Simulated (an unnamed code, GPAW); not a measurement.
# SiI2 (model structure): what the settings do to the optical spectrum, part 2 of 2

Settings are changed, step by step, from a base run on SiI2 (model structure). The cell was made here by substitution or stacking, whether or not such a phase is known. The cell is first relaxed with the unnamed code.

GPAW 26.7.0; DFT, revPBE, plane-wave PAW (GPAW data sets), scalar-relativistic, RPA, optical limit.

So far. Step 6 (Scissors of 2 eV): The static polarisability goes from 4.08 to 2.74 Å and the strongest peak goes from 4.01 to 6.00 eV.

**8. Broadening, 0.5 eV (continued)**

The absorbance of the free sheet has structure finer than the step of the table below, so its rows give means over 0.5 eV, whole bins alone (the curve runs from 0 to 16.0 eV). Peaks (eV: height): base run 4.02: 16.9, 5.22: 12.6, 8.15: 8.45; broadening, 0.5 eV 3.89: 12.3, 8.21: 6.85.

The runs together. Absorbance of the free sheet against photon energy; means over each step:

```
photon energy (eV)  base run (%)  broadening, 0.5 eV (%)
               0.5        0.0121                  0.0570
               1.0        0.0551                   0.253
               1.5         0.185                   0.765
               2.0          1.18                    2.18
               2.5          6.16                    5.22
               3.0          11.0                    8.79
               3.5          15.0                    11.5
               4.0          15.6                    12.1
               4.5          11.0                    10.9
               5.0          10.9                    9.69
               5.5          7.37                    7.71
               6.0          3.25                    5.44
               6.5          2.74                    4.51
               7.0          3.16                    4.68
               7.5          6.07                    5.78
               8.0          7.73                    6.69
               8.5          7.38                    6.70
               9.0          5.90                    6.15
               9.5          5.28                    5.77
              10.0          5.93                    5.84
              10.5          6.27                    5.90
              11.0          5.81                    5.60
              11.5          5.11                    5.11
              12.0          4.31                    4.62
              12.5          4.10                    4.23
              13.0          3.47                    3.84
              13.5          3.24                    3.58
              14.0          3.20                    3.39
              14.5          2.72                    3.16
              15.0          2.48                    3.08
              15.5          2.86                    3.35
```

The static polarisability goes from 4.08 to 4.00 Å and the strongest peak goes from 4.01 to 3.90 eV.

**9. Local-field cutoff, 100 eV**

Local fields come from the short-wavelength part of the response; the cutoff sets how many plane waves describe it.

df.py reads:

```python
from gpaw.response.df import DielectricFunction

df = DielectricFunction('full.gpw', frequencies={'type': 'nonlinear', 'domega0': 0.03, 'omega2': 8},
                        ecut=100,
                        eta=0.1,
                        nbands=54,
                        truncation='2D',
                        txt='df.txt')
for direction in ['z']:
    df.get_polarizability(xc='RPA', direction=direction, filename=f'df_{direction}.csv')
```

Launch:

```sh
OMP_NUM_THREADS=1 python df.py
```

The Im polarisability per area has structure finer than the step of the table below, so its rows give means over 0.5 eV, whole bins alone (the curve runs from 0 to 16.0 eV). Peaks (eV: height): base run 7.15: 0.292, 15.63: 1.08; local-field cutoff, 100 eV 7.21: 0.289, 15.73: 1.11.

The runs together. Table of Im polarisability per area by photon energy; means over each step:

```
photon energy (eV)  base run (Å)  local-field cutoff, 100 eV (Å)
               0.5        2.6e-4                          2.5e-4
               1.0        5.4e-4                          5.2e-4
               1.5        9.0e-4                          8.6e-4
               2.0       0.00239                         0.00212
               2.5       0.00474                         0.00415
               3.0       0.00406                         0.00361
               3.5       0.00622                         0.00539
               4.0        0.0156                          0.0135
               4.5        0.0228                          0.0220
               5.0        0.0171                          0.0165
               5.5        0.0266                          0.0261
               6.0        0.0297                          0.0285
               6.5        0.0691                          0.0636
               7.0         0.206                           0.191
               7.5         0.157                           0.163
               8.0         0.167                           0.167
               8.5         0.171                           0.174
               9.0         0.149                           0.150
               9.5         0.150                           0.151
              10.0         0.184                           0.185
              10.5         0.210                           0.209
              11.0         0.249                           0.266
              11.5         0.247                           0.255
              12.0         0.321                           0.321
              12.5         0.433                           0.428
              13.0         0.550                           0.541
              13.5         0.534                           0.525
              14.0         0.469                           0.459
              14.5         0.643                           0.614
              15.0         0.750                           0.716
              15.5         0.908                           0.873
```

**10. Result**

Missteps, static runs and runs along another axis are left out of this table.

Results by setting:

```
no.                       run  static polarisability along x (Å)
  1  dielectric function, RPA                              4.080
  2          scissors of 2 eV                              2.744
  3               fewer bands                              4.044
  4        broadening, 0.5 eV                              4.004
```

**11. Outcome**

| Quantity | Value |
| --- | --- |
| static polarisability along x | 4.08 Å |
| strongest absorbance peak | 4.01 eV |
| peak absorbance | 17.0 % |

What this shows: The static polarisability moves most in “scissors of 2 eV” (-33 %) and “broadening, 0.5 eV” (-2 %). It changes by under 1 % in “fewer bands”. In the base run the highest peak of the absorbance is 17.0 % of normally incident light, at 4.01 eV (E ∥ x, up to 16 eV). Across the runs of step 10 the static polarisability along x runs from 2.74 Å (scissors of 2 eV) to 4.08 Å (dielectric function, RPA). Excitons and phonon-assisted transitions are missing; revPBE gaps are as a rule too small, which pulls the onset down and the polarisability up. Spin-orbit coupling is left out although heavy atoms are present. The sum runs over mesh points, so small or evenly spaced maxima can still be ripples of the mesh. The curves end at 16 eV, about where the summed bands run out. GPAW gives the polarisability directly, with the Coulomb interaction cut off across the sheet.

[Machine, clock and banner lines and Python warnings are left out of the logs.]

[Logs are printed without paths, hosts, clocks, repeated set-up lines and the standing remarks that a program may print on its own settings, such as how far it seeks lower states.]

[Hosts, paths, dates, database ids (printed as entryN), source tags and the programs' standing remarks are cut or masked in the printed files.]
